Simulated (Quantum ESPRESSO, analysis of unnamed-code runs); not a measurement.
## CaC2 (C2/m):N_C (0), modes by finite differences (Quantum ESPRESSO)

Aim: the highest vibrational modes at N_C in CaC2 (C2/m), charge 0, from forces under small displacements. Model: a cell of 48 host atoms with 1 C taken out and 1 N put in.

Calculated with Quantum ESPRESSO 7.5; Quantum ESPRESSO plane-wave DFT, PBEsol, GBRV 1.5 PBEsol potentials; relaxation and finite-displacement force constants of a defect supercell.

### 1. The starting structure

The cell holds 48 atoms: 16 Ca, 31 C and 1 N. Its edges and angles: a = 12.176 Å, b = 9.384 Å, c = 12.176 Å, α = 99.2°, β = 143.9°, γ = 95.2°. It derives from CaC2. Nearest the centre at fractional (0.470, 0.745, 0.275): N44 at 0.04 Å, C38 at 1.24 Å, Ca4 at 2.53 Å, Ca2 at 2.67 Å, Ca6 at 2.68 Å, Ca12 at 2.88 Å, Ca16 at 2.89 Å, C35 at 3.29 Å.

The host's cell was relaxed beforehand at this level; the supercell's shortest repeat is 7.6 Å, and it is sampled at the zone centre.

### 2. Relaxation

Harmonic modes want a structure without forces; the start is slightly displaced and has no symmetry.

The input, pw.in:

```
&CONTROL
  calculation = 'relax'
  prefix = 'pwscf'
  outdir = './tmp'
  pseudo_dir = './pseudo'
  tprnfor = .true.
  disk_io = 'low'
  nstep = 90
  forc_conv_thr = 0.00047
  etot_conv_thr = 0.0001
/
&SYSTEM
  ibrav = 0
  nat = 48
  ntyp = 3
  ecutwfc = 45
  ecutrho = 360
  nbnd = 153
  occupations = 'smearing'
  smearing = 'fd'
  degauss = 0.00073499
  nspin = 2
  starting_magnetization(1) = 0.05
  starting_magnetization(2) = 0.125
  starting_magnetization(3) = 0.1
  tot_magnetization = 1
  nosym = .true.
/
&ELECTRONS
  conv_thr = 5d-08
  electron_maxstep = 100
  mixing_beta = 0.3
/
&IONS
  ion_dynamics = 'bfgs'
/
ATOMIC_SPECIES
Ca    40.0780 ca_pbesol_v1.uspp.F.UPF
C     12.0110 c_pbesol_v1.2.uspp.F.UPF
N     14.0070 n_pbesol_v1.2.uspp.F.UPF
CELL_PARAMETERS bohr
 -17.3904477931    7.1339480118   13.2689422873
   9.3289460027   -7.1339480118   13.2865401401
  17.3904477931    7.1339480118  -13.2689422873
ATOMIC_POSITIONS bohr
Ca     4.9570188128    3.5231282432   -3.3473096519
Ca    18.3861436428    3.5606396204   -3.2417431258
Ca    11.7129888649    7.1556114018   -3.2719930515
Ca     7.6365509880    0.0437258302   10.0285958846
Ca     5.0404535094   10.7246471788   -3.2804075934
Ca     0.9548507688    3.5652960889   10.0175497192
Ca    -5.7274346724    7.1263519549    9.9860802411
Ca     7.6311837262    7.1304735858   10.0228923451
Ca     1.7181105809    0.0102220229    3.2863380157
Ca    15.0409017972    0.0821972596    3.2473338475
Ca     8.3618095561    3.5704380093    3.2616568684
Ca     4.3374741986   -3.5672848157   16.5300000538
Ca     1.6765626550    7.1575554348    3.2757813421
Ca    -2.3184800545    0.0543423396   16.6050313051
Ca    -9.0200974895    3.5242157825   16.5603521362
Ca     4.3757894800    3.5413014904   16.5624016501
C      9.5272050066    3.5763708647   -5.7020860917
C      5.5389644313   -3.5757199797    7.5373563897
C     -1.1866572976   -0.0093233713    7.5343620112
C     12.1303462998   -0.0307106764    7.4596888820
C     -7.8529015217    3.5970428457    7.4394686016
C      5.4978703602    3.5818074913    7.5369199454
C     -1.1989715990    7.1049926092    7.5271818371
C     -5.2601578972   -0.0060674508   20.7897812573
C     14.5896174179    7.1363211531   -7.4487838433
C     10.5205009080   -0.0284568224    5.8719122796
C      3.8320303304    3.5788617946    5.7604786559
C     17.2442287258    3.5991892280    5.8025173577
C     -2.8319714071    7.1591260009    5.7641374833
C     10.5155751539    7.0799908333    5.7803466002
C      3.8122013995   10.7243077990    5.8254631791
C     -0.1341871189    3.5835126402   19.0584085136
C      5.7859078046    0.0468943595    0.7473148649
C     19.1998753354    0.0152376258    0.7975309589
C     -0.9250314778    3.5899445619    0.8071738931
C     12.4457786024    3.5110789888    0.8462940620
C      5.7774308923    7.1113678477    0.7554240581
C      1.7859405263   -0.0354235037   14.0369681349
C     -0.8705506501   10.7126756393    0.7935218636
C     -4.9150856233    3.5312501962   14.0262761405
C     14.2680501909    3.5616636344   -0.7849623834
C     10.1728124572   -3.5723436088   12.5187419499
C      7.5928509637    7.0889140382   -0.8169247386
N      3.5409157428    0.0393096338   12.4441674602
C     -3.1487242510    3.5245464783   12.4997165743
C     10.2348725488    3.5556967223   12.5327162002
C     -9.7775167803    7.1490549524   12.4785898583
C      3.5895836228    7.1563720350   12.4952853882
K_POINTS gamma
```

Started as:

```sh
OMP_NUM_THREADS=1 mpirun -n 4 pw.x -in pw.in > pw.out
```

What it wrote:

```text
[shortened: banners, details of potentials and solvers, and blank lines are left out]
     gamma-point specific algorithms are used
     one sub-group per band group will be used
     scalapack distributed-memory algorithm (size of sub-group:  2*  2 procs)
     bravais-lattice index     =            0
     lattice parameter (alat)  =      23.0084  a.u.
     unit-cell volume          =    5062.8791 (a.u.)^3
     number of atoms/cell      =           48
     number of atomic types    =            3
     number of electrons       =       289.00 (up: 145.00, down: 144.00)
     number of Kohn-Sham states=          153
     kinetic-energy cutoff     =      45.0000  Ry
     charge density cutoff     =     360.0000  Ry
     scf convergence threshold =      5.0E-08
     mixing beta               =       0.3000
     number of iterations used =            8  plain     mixing
     energy convergence thresh.=      1.0E-04
     force convergence thresh. =      4.7E-04
     Exchange-correlation= SLA  PW   PSX  PSC
                           (   1   4  10   8   0   0   0)
     nstep                     =           90
     crystal axes: (cart. coord. in units of alat)
               a(1) = (  -0.755831   0.310059   0.576700 )
               a(2) = (   0.405459  -0.310059   0.577465 )
               a(3) = (   0.755831   0.310059  -0.576700 )
     PseudoPot. # 1 for Ca read from file:
     ca_pbesol_v1.uspp.F.UPF
     Pseudo is Ultrasoft + core correction, Zval = 10.0
[...]
PseudoPot. # 2 for C  read from file:
     c_pbesol_v1.2.uspp.F.UPF
     Pseudo is Ultrasoft + core correction, Zval =  4.0
     PseudoPot. # 3 for N  read from file:
     n_pbesol_v1.2.uspp.F.UPF
     Pseudo is Ultrasoft + core correction, Zval =  5.0
     atomic species   valence    mass     pseudopotential
     Ca               10.00    40.07800     Ca( 1.00)
     C                 4.00    12.01100     C ( 1.00)
     N                 5.00    14.00700     N ( 1.00)
     Starting magnetic structure
     atomic species   magnetization
     Ca              0.050
     C               0.125
     N               0.100
     No symmetry found
     site n.     atom                  positions (alat units)
         1        Ca     tau(   1) = (   0.2154440   0.1531237  -0.1454822  )
         2        Ca     tau(   2) = (   0.7991063   0.1547540  -0.1408940  )
         3        Ca     tau(   3) = (   0.5090748   0.3110002  -0.1422087  )
         4        Ca     tau(   4) = (   0.3319030   0.0019004   0.4358670  )
[...]
number of k points=     1  Fermi-Dirac smearing, width (Ry)=  0.0007
                       cart. coord. in units 2pi/alat
        k(    1) = (   0.0000000   0.0000000   0.0000000), wk =   1.0000000
     Dense  grid:   292023 G-vectors     FFT dimensions: ( 144, 108, 144)
     Smooth grid:   103267 G-vectors     FFT dimensions: ( 100,  75, 100)
     Generating pointlists ...
     new r_m :   0.0849 (alat units)  1.9544 (a.u.) for type    1
     new r_m :   0.0405 (alat units)  0.9327 (a.u.) for type    2
     new r_m :   0.0425 (alat units)  0.9781 (a.u.) for type    3
     starting charge     288.9159, renormalised to     289.0000
     Self-consistent Calculation
     iteration #  1     ecut=    45.00 Ry     beta= 0.30
     total energy              =   -1572.78491151 Ry
     estimated scf accuracy    <       7.61457470 Ry
     total magnetization       =     1.00 Bohr mag/cell
     absolute magnetization    =     2.04 Bohr mag/cell
     iteration #  2     ecut=    45.00 Ry     beta= 0.30
     total energy              =   -1572.70060837 Ry
     estimated scf accuracy    <       1.47436849 Ry
     total magnetization       =     1.00 Bohr mag/cell
[...]
[... 185 further cycles ...]
[...]
iteration #  6     ecut=    45.00 Ry     beta= 0.30
     total energy              =   -1573.11117054 Ry
     estimated scf accuracy    <          9.9E-10 Ry
     total magnetization       =     1.00 Bohr mag/cell
     absolute magnetization    =     1.11 Bohr mag/cell
     iteration #  7     ecut=    45.00 Ry     beta= 0.30
     Magnetic moment per site  (integrated on atomic sphere of radius R)
     atom   1 (R=0.085)  charge=  7.8225  magn=  0.0001
     atom   2 (R=0.085)  charge=  7.8325  magn=  0.0202
     atom   3 (R=0.085)  charge=  7.8243  magn= -0.0003
     atom   4 (R=0.085)  charge=  7.8193  magn=  0.0123
[...]
End of self-consistent calculation
 ------ SPIN UP ------------
          k = 0.0000 0.0000 0.0000 ( 12900 PWs)   bands (ev):
   -33.6713 -33.6040 -33.5842 -33.5810 -33.5614 -33.5386 -33.5261 -33.5131
   -33.4795 -33.4723 -33.4569 -33.4534 -33.4476 -33.4463 -33.4448 -33.4278
   -14.9491 -14.8560 -14.8370 -14.8243 -14.8137 -14.8086 -14.7859 -14.7697
   -14.7507 -14.7453 -14.7295 -14.7258 -14.7178 -14.7170 -14.7015 -14.6978
[...]
8.3798
 ------ SPIN DOWN ----------
          k = 0.0000 0.0000 0.0000 ( 12900 PWs)   bands (ev):
   -33.6589 -33.5858 -33.5649 -33.5619 -33.5410 -33.5262 -33.5231 -33.5130
   -33.4798 -33.4726 -33.4567 -33.4534 -33.4476 -33.4448 -33.4398 -33.4221
   -14.9217 -14.8516 -14.8253 -14.8076 -14.7964 -14.7887 -14.7632 -14.7577
   -14.7351 -14.7302 -14.7194 -14.7154 -14.7079 -14.6976 -14.6948 -14.6848
[...]
8.4491
     the spin up/dw Fermi energies are     7.2640    5.9041 ev
!    total energy              =   -1573.11117054 Ry
     estimated scf accuracy    <          1.3E-10 Ry
     smearing contrib. (-TS)   =      -0.00000414 Ry
     internal energy E=F+TS    =   -1573.11116640 Ry
     The total energy is F=E-TS. E is the sum of the following terms:
     one-electron contribution =    -488.98234791 Ry
     hartree contribution      =     338.64451328 Ry
     xc contribution           =    -302.34561002 Ry
     ewald contribution        =   -1120.42772176 Ry
     total magnetization       =     1.00 Bohr mag/cell
     absolute magnetization    =     1.11 Bohr mag/cell
     convergence has been achieved in   7 iterations
     Forces acting on atoms (cartesian axes, Ry/au):
     atom    1 type  1   force =     0.00002136   -0.00003398    0.00005052
     atom    2 type  1   force =    -0.00034160   -0.00004032   -0.00030004
     atom    3 type  1   force =     0.00003046    0.00006115   -0.00001820
     atom    4 type  1   force =     0.00006593   -0.00009450   -0.00036466
[...]
Total force =     0.002304     Total SCF correction =     0.000024
     Energy error            =      8.7E-06 Ry
     Gradient error          =      5.2E-04 Ry/Bohr
     number of scf cycles    =  21
     number of bfgs steps    =  19
     energy             old  =   -1573.1111618320 Ry
     energy             new  =   -1573.1111705436 Ry
     CASE: energy            _new < energy            _old
     new trust radius        =       0.0013463578 bohr
     new conv_thr            =       0.0000000005 Ry
ATOMIC_POSITIONS (bohr)
Ca               5.0029183762        3.5665381742       -3.2909950862
Ca              18.3640817466        3.4915905158       -3.2246499428
Ca              11.6880716360        7.1306444009       -3.2461859856
Ca               7.5810946940        0.0045922800       10.0899456341
[...]
Generating pointlists ...
     Self-consistent Calculation
     iteration #  1     ecut=    45.00 Ry     beta= 0.30
     total energy              =   -1573.11117668 Ry
     estimated scf accuracy    <       0.00000194 Ry
     total magnetization       =     1.00 Bohr mag/cell
     absolute magnetization    =     1.11 Bohr mag/cell
     iteration #  2     ecut=    45.00 Ry     beta= 0.30
     total energy              =   -1573.11117670 Ry
     estimated scf accuracy    <       0.00000055 Ry
     total magnetization       =     1.00 Bohr mag/cell
[...]
iteration #  6     ecut=    45.00 Ry     beta= 0.30
     total energy              =   -1573.11117676 Ry
     estimated scf accuracy    <          7.4E-10 Ry
     total magnetization       =     1.00 Bohr mag/cell
     absolute magnetization    =     1.11 Bohr mag/cell
     iteration #  7     ecut=    45.00 Ry     beta= 0.30
     Magnetic moment per site  (integrated on atomic sphere of radius R)
     atom   1 (R=0.085)  charge=  7.8225  magn=  0.0001
     atom   2 (R=0.085)  charge=  7.8325  magn=  0.0203
     atom   3 (R=0.085)  charge=  7.8243  magn= -0.0003
     atom   4 (R=0.085)  charge=  7.8193  magn=  0.0123
[...]
End of self-consistent calculation
 ------ SPIN UP ------------
          k = 0.0000 0.0000 0.0000 ( 12900 PWs)   bands (ev):
   -33.6715 -33.6036 -33.5839 -33.5809 -33.5610 -33.5391 -33.5264 -33.5133
   -33.4795 -33.4719 -33.4568 -33.4534 -33.4476 -33.4459 -33.4448 -33.4281
   -14.9486 -14.8562 -14.8368 -14.8241 -14.8138 -14.8087 -14.7856 -14.7698
   -14.7507 -14.7452 -14.7295 -14.7259 -14.7180 -14.7170 -14.7015 -14.6979
[...]
8.3802
 ------ SPIN DOWN ----------
          k = 0.0000 0.0000 0.0000 ( 12900 PWs)   bands (ev):
   -33.6591 -33.5854 -33.5648 -33.5617 -33.5405 -33.5265 -33.5236 -33.5132
   -33.4798 -33.4722 -33.4567 -33.4534 -33.4476 -33.4448 -33.4394 -33.4224
   -14.9212 -14.8518 -14.8251 -14.8074 -14.7965 -14.7888 -14.7633 -14.7575
   -14.7352 -14.7302 -14.7194 -14.7154 -14.7080 -14.6975 -14.6949 -14.6847
[...]
8.4493
     the spin up/dw Fermi energies are     7.2652    5.9043 ev
!    total energy              =   -1573.11117676 Ry
     estimated scf accuracy    <          1.3E-10 Ry
     smearing contrib. (-TS)   =      -0.00000432 Ry
     internal energy E=F+TS    =   -1573.11117244 Ry
     The total energy is F=E-TS. E is the sum of the following terms:
     one-electron contribution =    -488.96862801 Ry
     hartree contribution      =     338.63802061 Ry
     xc contribution           =    -302.34570190 Ry
     ewald contribution        =   -1120.43486314 Ry
     total magnetization       =     1.00 Bohr mag/cell
     absolute magnetization    =     1.11 Bohr mag/cell
     convergence has been achieved in   7 iterations
     Forces acting on atoms (cartesian axes, Ry/au):
     atom    1 type  1   force =     0.00009403   -0.00001352    0.00010000
     atom    2 type  1   force =    -0.00023932    0.00001196   -0.00018966
     atom    3 type  1   force =    -0.00001101    0.00005625    0.00004475
     atom    4 type  1   force =    -0.00000563   -0.00006582   -0.00022293
[...]
Total force =     0.001727     Total SCF correction =     0.000027
     Energy error            =      6.2E-06 Ry
     Gradient error          =      4.1E-04 Ry/Bohr
     bfgs converged in  22 scf cycles and  20 bfgs steps
     (criteria: energy <  1.0E-04 Ry, force <  4.7E-04 Ry/Bohr)
     End of BFGS Geometry Optimization
     Final energy             =   -1573.1111767560 Ry
Begin final coordinates
ATOMIC_POSITIONS (bohr)
Ca               5.0029183762        3.5665381742       -3.2909950862
Ca              18.3640817466        3.4915905158       -3.2246499428
Ca              11.6880716360        7.1306444009       -3.2461859856
Ca               7.5810946940        0.0045922800       10.0899456341
[...]
End final coordinates
   JOB DONE.
```

Run time: 17 min. Hardware: 4 MPI ranks of Arm Neoverse V2, shared host; peak memory 1.7 GiB; 67 min of CPU time.

(Part 1 of 2 ends here.)

[Logs are printed without paths, hosts, clocks, repeated set-up lines and the standing remarks that a program may print on its own settings, such as how far it seeks lower states.]

[Hosts, paths, dates, database ids (printed as entryN), source tags and the programs' standing remarks are cut or masked in the printed files.]
